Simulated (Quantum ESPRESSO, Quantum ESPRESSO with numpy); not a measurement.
# Band extrema and thermoelectric coefficients of BeSe

Aim: where do the bands of BeSe have their extrema, how heavy are electrons and holes, and what Seebeck coefficient follows?

Method: DFT LDA, scalar-relativistic, plane waves, GBRV ultrasoft pseudopotentials, in Quantum ESPRESSO 7.5.

Report form: the programs' logs are mostly left out.

The database entry behind the starting cell differs from later determinations by our own check (about 1.3 % short), so it need not match the best structure at ambient conditions.

## Step 1: Starting point

Symmetry: F-43m, No. 216, cubic system. The conventional cell has a = 5.070 Å, b = 5.070 Å, c = 5.070 Å, α = 90.00°, β = 90.00°, γ = 90.00°. Be has 4 Se at 2.20 Å nearest. Nearest to Se lie 4 Be at 2.20 Å. Farther neighbours and most contacts between anions are not listed.

## Step 2: A first look on a coarse mesh

A cheap first run: it tells metal from semiconductor and sets the mesh and the occupations of what follows.

The input, probe.in:

```
&control
   calculation = 'scf'
   prefix = 'x'
   outdir = './tmp'
   pseudo_dir = './pseudo'
   tprnfor = .true.
   tstress = .true.
   verbosity = 'high'
/
&system
   ibrav = 0
   nat = 2
   ntyp = 2
   ecutwfc = 45.0
   ecutrho = 270.0
   occupations = 'smearing'
   smearing = 'gaussian'
   degauss = 0.01
/
&electrons
   conv_thr = 1.0d-07
   mixing_beta = 0.7
   electron_maxstep = 100
/
ATOMIC_SPECIES
 Be      9.0122  Be.upf
 Se     78.9710  Se.upf
CELL_PARAMETERS angstrom
     0.000000000    2.535000000    2.535000000
     2.535000000    0.000000000    2.535000000
     2.535000000    2.535000000    0.000000000
ATOMIC_POSITIONS crystal
 Be     0.000000000   0.000000000   0.000000000
 Se     0.250000000   0.250000000   0.250000000
K_POINTS automatic
 6 6 6 0 0 0
```

Run with:

```sh
OMP_NUM_THREADS=1 mpirun -n 4 pw.x -nk 4 -in probe.in > probe.out
```

Elapsed: 1.6 s, on 4 MPI ranks of Arm Neoverse V2, shared host; peak memory 0.08 GiB.

A gap read on the k-mesh alone can miss the band edges.

This step gave:

| Item | Value |
| --- | --- |
| free energy | -970.1187 eV |
| energy per atom | -485.0593 eV |
| volume per atom | 16.29 Å³ |
| pressure | 0.805 GPa |
| gap on the ground-state mesh | 2.371 eV |

The cell starts near rest (0.8 GPa), and the mesh shows a gap of 2.37 eV.

## Step 3: Relaxation

Gaps and masses hang on the geometry, which is therefore relaxed at this level first.

The input, relax.in:

```
&control
   calculation = 'vc-relax'
   prefix = 'x'
   outdir = './tmp'
   pseudo_dir = './pseudo'
   tprnfor = .true.
   tstress = .true.
   forc_conv_thr = 2.0d-05
   etot_conv_thr = 1.0d-07
   nstep = 40
/
&system
   ibrav = 0
   nat = 2
   ntyp = 2
   ecutwfc = 45.0
   ecutrho = 270.0
   occupations = 'fixed'
   nbnd = 7
/
&electrons
   conv_thr = 1.0d-11
   mixing_beta = 0.7
   electron_maxstep = 100
/
&ions
/
&cell
   press_conv_thr = 0.1
/
ATOMIC_SPECIES
 Be      9.0122  Be.upf
 Se     78.9710  Se.upf
CELL_PARAMETERS angstrom
     0.000000000    2.535000000    2.535000000
     2.535000000    0.000000000    2.535000000
     2.535000000    2.535000000    0.000000000
ATOMIC_POSITIONS crystal
 Be     0.000000000   0.000000000   0.000000000
 Se     0.250000000   0.250000000   0.250000000
K_POINTS automatic
 8 8 8 0 0 0
```

Run with:

```sh
OMP_NUM_THREADS=1 mpirun -n 4 pw.x -nk 4 -in relax.in > relax.out
```

It took 8.2 s on 4 MPI ranks; peak memory 0.08 GiB.

Relaxation path:

| step | energy less that of the first step (eV) | largest force (eV/Å) | volume (Å³) |
| --- | --- | --- | --- |
| 1 | 0.0000 | 0.0000 | 32.58 |
| 2 | -0.0004 | 0.0000 | 32.70 |
| 3 | -0.0006 | 0.0000 | 32.84 |
| 4 | -0.0007 | 0.0000 | 32.86 |
| 5 | -0.0007 | 0.0000 | 32.86 |
| 6 | -0.0007 | 0.0000 | 32.86 |

| conventional cell, symmetrised | before | after | change |
| --- | --- | --- | --- |
| a (Å) | 5.070 | 5.085 | +0.3 % |
| b (Å) | 5.070 | 5.085 | +0.3 % |
| c (Å) | 5.070 | 5.085 | +0.3 % |
| volume (Å³/atom) | 16.29 | 16.43 | +0.9 % |

Final coordinates:

```
Be Se
1.0
     0.00000    2.54229    2.54229
     2.54229    0.00000    2.54229
     2.54229    2.54229    0.00000
Be Se
1 1
Cartesian
  0.0000 0.0000 0.0000
  1.2711 1.2711 1.2711
```

Numbers from this step:

| Quantity | Value |
| --- | --- |
| free energy | -970.1240 eV |
| energy per atom | -485.0620 eV |
| volume per atom | 16.43 Å³ |
| pressure | 0.004 GPa |
| gap on the ground-state mesh | 2.392 eV |

The cell grew by 0.9 % in volume.

## Step 4: Ground state

The self-consistent density of the unstrained cell, on which its band runs build.

The input, scf.in:

```
&control
   calculation = 'scf'
   prefix = 'x'
   outdir = './tmp'
   pseudo_dir = './pseudo'
   tprnfor = .true.
   tstress = .true.
/
&system
   ibrav = 0
   nat = 2
   ntyp = 2
   ecutwfc = 45.0
   ecutrho = 270.0
   occupations = 'fixed'
   nbnd = 7
/
&electrons
   conv_thr = 1.0d-12
   mixing_beta = 0.7
   electron_maxstep = 100
/
ATOMIC_SPECIES
 Be      9.0122  Be.upf
 Se     78.9710  Se.upf
CELL_PARAMETERS angstrom
     0.000000000    2.542290231    2.542290231
     2.542290231    0.000000000    2.542290231
     2.542290231    2.542290231    0.000000000
ATOMIC_POSITIONS crystal
 Be     0.000000000   0.000000000   0.000000000
 Se     0.250000000   0.250000000   0.250000000
K_POINTS automatic
 8 8 8 0 0 0
```

Run with:

```sh
OMP_NUM_THREADS=1 mpirun -n 4 pw.x -nk 4 -in scf.in > scf.out
```

It took 2.5 s on 4 MPI ranks; peak memory 0.08 GiB; 9.6 s of CPU time.

At this level the gap is 2.39 eV on the k-mesh of the self-consistent run, which can miss the band edges.

## Step 5: Band mesh and path

Transport needs the bands over the whole zone. They are solved at fixed density on 22×22×22 points, with empty bands.

The input, nscf.in:

```
&control
  verbosity = 'high'
   calculation = 'nscf'
   prefix = 'x'
   outdir = './tmp'
   pseudo_dir = './pseudo'
/
&system
  nbnd = 13
   ibrav = 0
   nat = 2
   ntyp = 2
   ecutwfc = 45.0
   ecutrho = 270.0
   occupations = 'fixed'
/
&electrons
  diago_full_acc = .true.
  diago_thr_init = 1.0d-9
   conv_thr = 1.0d-12
   mixing_beta = 0.7
   electron_maxstep = 100
/
ATOMIC_SPECIES
 Be      9.0122  Be.upf
 Se     78.9710  Se.upf
CELL_PARAMETERS angstrom
     0.000000000    2.542290231    2.542290231
     2.542290231    0.000000000    2.542290231
     2.542290231    2.542290231    0.000000000
ATOMIC_POSITIONS crystal
 Be     0.000000000   0.000000000   0.000000000
 Se     0.250000000   0.250000000   0.250000000
K_POINTS automatic
 22 22 22 0 0 0
```

Run with:

```sh
OMP_NUM_THREADS=1 mpirun -n 4 pw.x -nk 4 -in nscf.in > nscf.out
```

It took 26 s on 4 MPI ranks; peak memory 0.08 GiB.

This step gave:

```
gap on the band mesh : 2.392 eV
```

## Step 6: Bands along a path

Eigenvalues along a path through the zone show the dispersion between the points of the mesh.

A path through the symmetry points, for the eye.

bands.in, as its differences from nscf.in of step 5:

```diff
@@ -2,3 +2,3 @@
   verbosity = 'high'
-   calculation = 'nscf'
+   calculation = 'bands'
    prefix = 'x'
@@ -33,3 +33,12 @@
  Se     0.250000000   0.250000000   0.250000000
-K_POINTS automatic
- 22 22 22 0 0 0
+K_POINTS crystal
+ 50
+   0.000000000  0.000000000  0.000000000 1
+  -0.062500000 -0.062500000  0.000000000 1
+  -0.125000000 -0.125000000  0.000000000 1
+  -0.187500000 -0.187500000  0.000000000 1
+  -0.250000000 -0.250000000  0.000000000 1
+  -0.312500000 -0.312500000  0.000000000 1
+  -0.375000000 -0.375000000  0.000000000 1
+  -0.437500000 -0.437500000  0.000000000 1
+      [... 42 more points cut here ...]
```

Run with:

```sh
OMP_NUM_THREADS=1 mpirun -n 4 pw.x -nk 4 -in bands.in > bands.out
```

The job ended after 4.5 s (4 MPI ranks; peak memory 0.09 GiB).

The electronic bands at the labelled points (eV, zero at the Fermi or highest occupied level of the dense run; v1 is the highest filled band, c1 the lowest empty one):

| point | v3 | v2 | v1 | c1 | c2 | c3 | c4 |
| --- | --- | --- | --- | --- | --- | --- | --- |
| Γ | 0.00 | 0.00 | 0.00 | 4.42 | 4.94 | 4.94 | 4.94 |
| halfway | -3.02 | -1.74 | -1.74 | 3.63 | 5.77 | 8.06 | 8.06 |
| X | -5.25 | -2.80 | -2.80 | 2.39 | 4.14 | 11.86 | 11.86 |
| halfway | -5.12 | -3.36 | -2.68 | 2.91 | 4.78 | 11.19 | 11.29 |
| U | -4.79 | -4.25 | -2.34 | 3.60 | 6.81 | 9.79 | 10.15 |
| jump to K | -4.79 | -4.25 | -2.34 | 3.60 | 6.81 | 9.79 | 10.15 |
| halfway | -3.78 | -2.31 | -0.66 | 5.33 | 6.13 | 6.58 | 7.84 |
| Γ | 0.00 | 0.00 | 0.00 | 4.42 | 4.94 | 4.94 | 4.94 |
| halfway | -3.55 | -0.66 | -0.66 | 4.49 | 5.87 | 5.87 | 8.44 |
| L | -5.95 | -1.13 | -1.13 | 4.38 | 5.91 | 5.91 | 9.87 |
| halfway | -5.43 | -2.98 | -1.98 | 5.37 | 5.74 | 8.43 | 9.75 |
| W | -4.51 | -4.03 | -3.50 | 6.06 | 7.11 | 7.26 | 8.23 |
| halfway | -5.01 | -3.30 | -3.18 | 3.65 | 5.19 | 10.07 | 10.65 |
| X | -5.25 | -2.80 | -2.80 | 2.39 | 4.14 | 11.86 | 11.86 |

On this path the gap is indirect, 2.39 eV, with the valence top at Γ and the conduction bottom at X. The least direct gap is 4.42 eV.

## Step 7: Effective masses

Central differences along 13 directions give the curvature at each extremum. Two step lengths are used, which the caption names.

Changes to bands.in since step 6:

```diff
@@ -34,11 +34,11 @@
 K_POINTS crystal
- 50
-   0.000000000  0.000000000  0.000000000 1
-  -0.062500000 -0.062500000  0.000000000 1
-  -0.125000000 -0.125000000  0.000000000 1
-  -0.187500000 -0.187500000  0.000000000 1
-  -0.250000000 -0.250000000  0.000000000 1
-  -0.312500000 -0.312500000  0.000000000 1
-  -0.375000000 -0.375000000  0.000000000 1
-  -0.437500000 -0.437500000  0.000000000 1
-      [... 42 more points cut here ...]
+ 106
+   0.000000000 -0.500000000 -0.500000000 1
+   0.000000000 -0.483815278 -0.483815278 1
+   0.016184722 -0.500000000 -0.483815278 1
+   0.016184722 -0.483815278 -0.500000000 1
+   0.011444327 -0.488555673 -0.477111346 1
+  -0.011444327 -0.488555673 -0.500000000 1
+   0.011444327 -0.477111346 -0.488555673 1
+  -0.011444327 -0.500000000 -0.488555673 1
+      [... 98 more points cut here ...]
```

Wall time 7.8 s (4 MPI ranks); peak memory 0.09 GiB; 31 s of CPU time.

Numbers from this step:

* gap: 2.392 eV
* least direct gap at the extrema: 4.423 eV

Principal masses from central differences at 0.008 and 0.03 1/Å; none where several bands meet, where no mass tensor could be fitted or where the gap at the point is too small for a parabola; 0.04 and 0.08 1/Å away from Γ, extrapolated to zero step, since the plane-wave count jumps with k. Band extrema:

| band | point | k1 | k2 | k3 | valleys in the zone | degeneracy | E - E_VBM (eV) | direct gap there (eV) | m1 (m_e) | m2 (m_e) | m3 (m_e) | DOS mass of one valley (m_e) | conductivity mass (m_e) | non-parabolicity (1/eV) |
| --- | --- | --- | --- | --- | --- | --- | --- | --- | --- | --- | --- | --- | --- | --- |
| conduction | X | 0 | -0.5 | -0.5 | 3 | 1 | 2.392 | 5.188 | 0.257 | 0.257 | 0.832 | 0.38 | 0.334 | - |
| valence | Γ | 0 | 0 | 0 | 1 | 3 | 0 | 4.423 | - | - | - | - | - | - |

Cartesian directions of the cell. Directional masses, by row:

| band | point | branch from the edge | offset from the edge (eV) | m along 100 (m_e) | m along 010 (m_e) | m along 001 (m_e) | m along 110 (m_e) | m along 101 (m_e) | m along 011 (m_e) | m along 111 (m_e) |
| --- | --- | --- | --- | --- | --- | --- | --- | --- | --- | --- |
| conduction | X | 1 | 0 | 0.832 | 0.257 | 0.257 | 0.393 | 0.393 | 0.257 | 0.334 |
| valence | Γ | 1 | 0 | 0.445 | 0.445 | 0.445 | 3.47 | 3.47 | 3.47 | 1.06 |
| valence | Γ | 2 | 0 | 0.445 | 0.445 | 0.445 | 0.445 | 0.445 | 0.445 | 1.06 |
| valence | Γ | 3 | 0 | 0.237 | 0.237 | 0.237 | 0.162 | 0.162 | 0.162 | 0.146 |

Band alignment, in eV, zero at the valence-band maximum:

|  | energy (eV) |
| --- | --- |
| conduction X | 2.39 |
| valence Γ | 0.00 |
| valence Γ | 0.00 |
| valence Γ | 0.00 |

The refined gap is 2.392 eV, within a few meV of the value on the ground-state mesh. The valence top is threefold here, which spin–orbit coupling would split.

## Step 8: Boltzmann transport at constant relaxation time

Boltzmann transport with one relaxation time: doping only moves the chemical potential, and τ drops out of the Seebeck and Hall coefficients.

This step: DFT LDA, scalar-relativistic, plane waves, GBRV ultrasoft pseudopotentials (Quantum ESPRESSO with numpy post-processing).

Numbers from this step:

- hole density-of-states mass at 300 K: 1.63 m_e, all valleys
- electron density-of-states mass at 300 K: 0.803 m_e, all valleys; rough where light
- gap used: 2.392 eV

Rigid bands, constant relaxation time; rows that the mesh does not resolve are left out; x, y and z agree. Transport, by row, the first 40 of 48 rows:

| T (K) | doping (cm^-3, + holes) | mu - E_VBM (eV) | S x (uV/K) | sigma/tau x (1/(Ω m s)) | kappa_e/tau x (W/(m K s)) | S² sigma/tau x (W/(m K² s)) | R_H, B along z (cm³/C) | Lorenz number (1e-8 V²/K²) | conductivity mass (m_e) | minority/majority carriers | mean S with tau ~ 1/DOS (uV/K) |
| --- | --- | --- | --- | --- | --- | --- | --- | --- | --- | --- | --- |
| 300 | -1.00e21 | 2.807 | -25.5 | 6.88e19 | 4.98e14 | 4.47e10 | -0.00546 | 2.41 | 0.41 | 3.60e-49 | -11.1 |
| 300 | -3.00e20 | 2.585 | -54.6 | 2.28e19 | 1.58e14 | 6.80e10 | -0.0188 | 2.31 | 0.371 | 6.40e-45 | -32.5 |
| 300 | -1.00e20 | 2.482 | -102.8 | 7.93e18 | 5.13e13 | 8.38e10 | -0.0568 | 2.16 | 0.355 | 1.00e-42 | -71.3 |
| 300 | -3.00e19 | 2.42 | -180.9 | 2.45e18 | 1.45e13 | 8.01e10 | -0.19 | 1.98 | 0.345 | 3.90e-41 | -139 |
| 300 | -1.00e19 | 2.381 | -267.1 | 8.25e17 | 4.67e12 | 5.88e10 | -0.568 | 1.89 | 0.342 | 5.20e-40 | -221.2 |
| 300 | -3.00e18 | 2.347 | -367.9 | 2.48e17 | 1.38e12 | 3.36e10 | -1.89 | 1.85 | 0.34 | 6.60e-39 | -320.2 |
| 300 | -1.00e18 | 2.317 | -461.7 | 8.28e16 | 4.58e11 | 1.77e10 | -5.68 | 1.84 | 0.34 | 6.20e-38 | -413.5 |
| 300 | -1.00e17 | 2.257 | -659.7 | 8.29e15 | 4.57e10 | 3.61e9 | -56.8 | 1.84 | 0.34 | 6.30e-36 | -611.3 |
| 300 | 1.00e17 | 0.1619 | 773.6 | 5.71e15 | 2.97e10 | 3.42e9 | 55.3 | 1.73 | 0.494 | 6.30e-36 | 715.8 |
| 300 | 1.00e18 | 0.1022 | 575.2 | 5.71e16 | 2.97e11 | 1.89e10 | 5.53 | 1.73 | 0.494 | 6.30e-38 | 517.8 |
| 300 | 3.00e18 | 0.0735 | 480.8 | 1.71e17 | 8.90e11 | 3.96e10 | 1.84 | 1.73 | 0.493 | 6.90e-39 | 424 |
| 300 | 1.00e19 | 0.0414 | 377.8 | 5.72e17 | 2.97e12 | 8.16e10 | 0.549 | 1.73 | 0.493 | 6.00e-40 | 323.2 |
| 300 | 3.00e19 | 0.0103 | 284.9 | 1.72e18 | 8.96e12 | 1.40e11 | 0.181 | 1.74 | 0.492 | 5.90e-41 | 236.3 |
| 300 | 1.00e20 | -0.0301 | 186.3 | 5.72e18 | 3.08e13 | 1.99e11 | 0.0527 | 1.79 | 0.492 | 3.70e-42 | 151.4 |
| 300 | 3.00e20 | -0.0843 | 105.5 | 1.67e19 | 1.01e14 | 1.86e11 | 0.0168 | 2.03 | 0.506 | 1.50e-43 | 79.5 |
| 300 | 1.00e21 | -0.1975 | 51 | 5.09e19 | 3.55e14 | 1.32e11 | 0.00482 | 2.32 | 0.553 | 5.80e-46 | 31.1 |
| 600 | -1.00e21 | 2.801 | -50.9 | 6.82e19 | 9.55e14 | 1.77e11 | -0.00544 | 2.33 | 0.413 | 4.90e-25 | -24.6 |
| 600 | -3.00e20 | 2.574 | -102.2 | 2.25e19 | 2.87e14 | 2.34e11 | -0.0188 | 2.13 | 0.376 | 1.30e-22 | -66.9 |
| 600 | -1.00e20 | 2.458 | -172.7 | 7.75e18 | 9.21e13 | 2.31e11 | -0.0567 | 1.98 | 0.364 | 3.70e-21 | -129.4 |
| 600 | -3.00e19 | 2.373 | -265.8 | 2.36e18 | 2.69e13 | 1.67e11 | -0.189 | 1.9 | 0.358 | 6.40e-20 | -217.8 |
| 600 | -1.00e19 | 2.31 | -357.1 | 7.92e17 | 8.87e12 | 1.01e11 | -0.568 | 1.87 | 0.356 | 6.60e-19 | -307.5 |
| 600 | -3.00e18 | 2.245 | -459.7 | 2.38e17 | 2.65e12 | 5.03e10 | -1.89 | 1.85 | 0.355 | 7.60e-18 | -409.5 |
| 600 | -1.00e18 | 2.188 | -554 | 7.94e16 | 8.82e11 | 2.44e10 | -5.68 | 1.85 | 0.355 | 7.00e-17 | -503.6 |
| 600 | -1.00e17 | 2.068 | -752.3 | 7.94e15 | 8.82e10 | 4.50e9 | -56.8 | 1.85 | 0.355 | 7.00e-15 | -701.8 |
| 600 | 1.00e17 | 0.3832 | 854.5 | 5.48e15 | 5.64e10 | 4.00e9 | 51.5 | 1.71 | 0.514 | 7.00e-15 | 810.6 |
| 600 | 1.00e18 | 0.264 | 656.1 | 5.48e16 | 5.64e11 | 2.36e10 | 5.15 | 1.71 | 0.514 | 7.00e-17 | 612.2 |
| 600 | 3.00e18 | 0.207 | 561.5 | 1.64e17 | 1.69e12 | 5.18e10 | 1.71 | 1.72 | 0.514 | 7.80e-18 | 517.7 |
| 600 | 1.00e19 | 0.1441 | 458 | 5.48e17 | 5.65e12 | 1.15e11 | 0.514 | 1.72 | 0.515 | 6.90e-19 | 414.5 |
| 600 | 3.00e19 | 0.0853 | 364 | 1.64e18 | 1.70e13 | 2.17e11 | 0.171 | 1.73 | 0.515 | 7.40e-20 | 321.4 |
| 600 | 1.00e20 | 0.0162 | 262.6 | 5.43e18 | 5.78e13 | 3.74e11 | 0.0508 | 1.77 | 0.519 | 5.80e-21 | 222.3 |
| 600 | 3.00e20 | -0.0601 | 175 | 1.60e19 | 1.81e14 | 4.89e11 | 0.0166 | 1.89 | 0.529 | 4.40e-22 | 137.9 |
| 600 | 1.00e21 | -0.1868 | 96.3 | 5.00e19 | 6.35e14 | 4.64e11 | 0.00485 | 2.12 | 0.563 | 1.10e-23 | 64.9 |
| 900 | -1.00e21 | 2.79 | -75.5 | 6.74e19 | 1.36e15 | 3.84e11 | -0.0054 | 2.25 | 0.418 | 7.50e-17 | -39.4 |
| 900 | -3.00e20 | 2.553 | -140.9 | 2.20e19 | 4.01e14 | 4.36e11 | -0.0187 | 2.03 | 0.385 | 5.30e-15 | -97.5 |
| 900 | -1.00e20 | 2.419 | -220.6 | 7.54e18 | 1.30e14 | 3.67e11 | -0.0564 | 1.91 | 0.374 | 8.90e-14 | -172 |
| 900 | -3.00e19 | 2.308 | -318.3 | 2.29e18 | 3.84e13 | 2.32e11 | -0.188 | 1.86 | 0.369 | 1.30e-12 | -267.1 |
| 900 | -1.00e19 | 2.217 | -411.1 | 7.66e17 | 1.27e13 | 1.30e11 | -0.566 | 1.85 | 0.368 | 1.20e-11 | -359.1 |
| 900 | -3.00e18 | 2.122 | -514.2 | 2.30e17 | 3.82e12 | 6.09e10 | -1.89 | 1.84 | 0.367 | 1.40e-10 | -461.9 |
| 900 | -1.00e18 | 2.036 | -608.7 | 7.68e16 | 1.27e12 | 2.84e10 | -5.66 | 1.84 | 0.367 | 1.20e-9 | -556.3 |
| 900 | -1.00e17 | 1.857 | -807.1 | 7.68e15 | 1.27e11 | 5.00e9 | -56.6 | 1.84 | 0.367 | 1.20e-7 | -754.6 |

Mean of the diagonal. Seebeck coefficient against p-type doping:

| p-type doping (cm^-3) | 300 K (μV/K) | 600 K (μV/K) | 900 K (μV/K) |
| --- | --- | --- | --- |
| 1.0e17 | 774 | 854 | 905 |
| 1.0e18 | 575 | 656 | 706 |
| 3.0e18 | 481 | 562 | 612 |
| 1.0e19 | 378 | 458 | 508 |
| 3.0e19 | 285 | 364 | 414 |
| 1.0e20 | 186 | 263 | 312 |
| 3.0e20 | 106 | 175 | 222 |
| 1.0e21 | 51 | 96.3 | 133 |

Table of density of states by energy, zero at the valence-band maximum; read off at these points:

| energy (eV) | density of states (states/eV/cell) |
| --- | --- |
| -1.4 | 1.39 |
| -1.2 | 1.34 |
| -1.0 | 0.927 |
| -0.8 | 0.658 |
| -0.6 | 0.504 |
| -0.4 | 0.38 |
| -0.2 | 0.255 |
| 0.0 | 0.013 |
| 0.2 | 0 |
| 0.4 | 0 |
| 0.6 | 0 |
| 0.8 | 0 |
| 1.0 | 0 |
| 1.2 | 0 |
| 1.4 | 0 |
| 1.6 | 0 |
| 1.8 | 0 |
| 2.0 | 0 |
| 2.2 | 0 |
| 2.4 | 0.0140 |
| 2.6 | 0.078 |
| 2.8 | 0.141 |
| 3.0 | 0.192 |
| 3.2 | 0.217 |
| 3.4 | 0.263 |
| 3.6 | 0.387 |
| 3.8 | 0.439 |

Settings: bands on 22×22×22 points, 2036 star functions (5 a point), sums on 120×120×120; no shift of the gap.

The thermal density-of-states mass of electrons, 0.80 mₑ, agrees with 0.79 mₑ from the curvature and the valley count.

## Step 9: Outcome

```yaml
gap: 2.392 eV, indirect
valence_band_maximum: Γ
conduction_band_minimum: X
electron_masses_m: 0.257, 0.257, 0.832
electron_valleys: 3
hole_masses_along_100_from_the_top_branch_down_m: 0.445, 0.445, 0.237
hole_masses_along_111_from_the_top_branch_down_m: 1.06, 1.06, 0.146
seebeck_coefficient_at_300_k_n_type_1e19_cm_minus3_x_y_z: -267, -267, -267 µV/K
seebeck_coefficient_at_300_k_p_type_1e19_cm_minus3_x_y_z: 378, 378, 378 µV/K
```

What this shows: BeSe has an indirect gap of 2.39 eV at this level, from Γ to X, with conductivity masses of 0.33 mₑ (from the curvature) for electrons and 0.49 mₑ (thermal average) for holes. The conduction valley is strongly anisotropic: its heaviest mass is 3.2 times its lightest. The valence top is 3-fold degenerate, so holes have several branches whose masses depend on direction. Spin–orbit coupling, left out here, would split a branch off, which lowers the hole density of states and the p-type Seebeck coefficient. At 1e20 cm⁻³ and 300 K the power factor over τ is larger for holes, by a factor of 2.4; equal relaxation times are assumed, which favours heavy bands. Between 1e17 and 1e18 cm⁻³ the Seebeck coefficient of holes falls by 198 µV/K, the (k/e) ln 10 = 198 µV/K a decade of a non-degenerate gas. Semilocal functionals usually give gaps that are too small, and light masses that are too light along with them. Spin–orbit coupling is left out, which can shift and split bands of the heavier elements.

[Launcher and loader lines and one remark on files are left out of these logs.]

[Logs are printed without paths, hosts, clocks, repeated set-up lines and the standing remarks that a program may print on its own settings, such as how far it seeks lower states.]

[Hosts, paths, dates, database ids (printed as entryN), source tags and the programs' standing remarks are cut or masked in the printed files.]
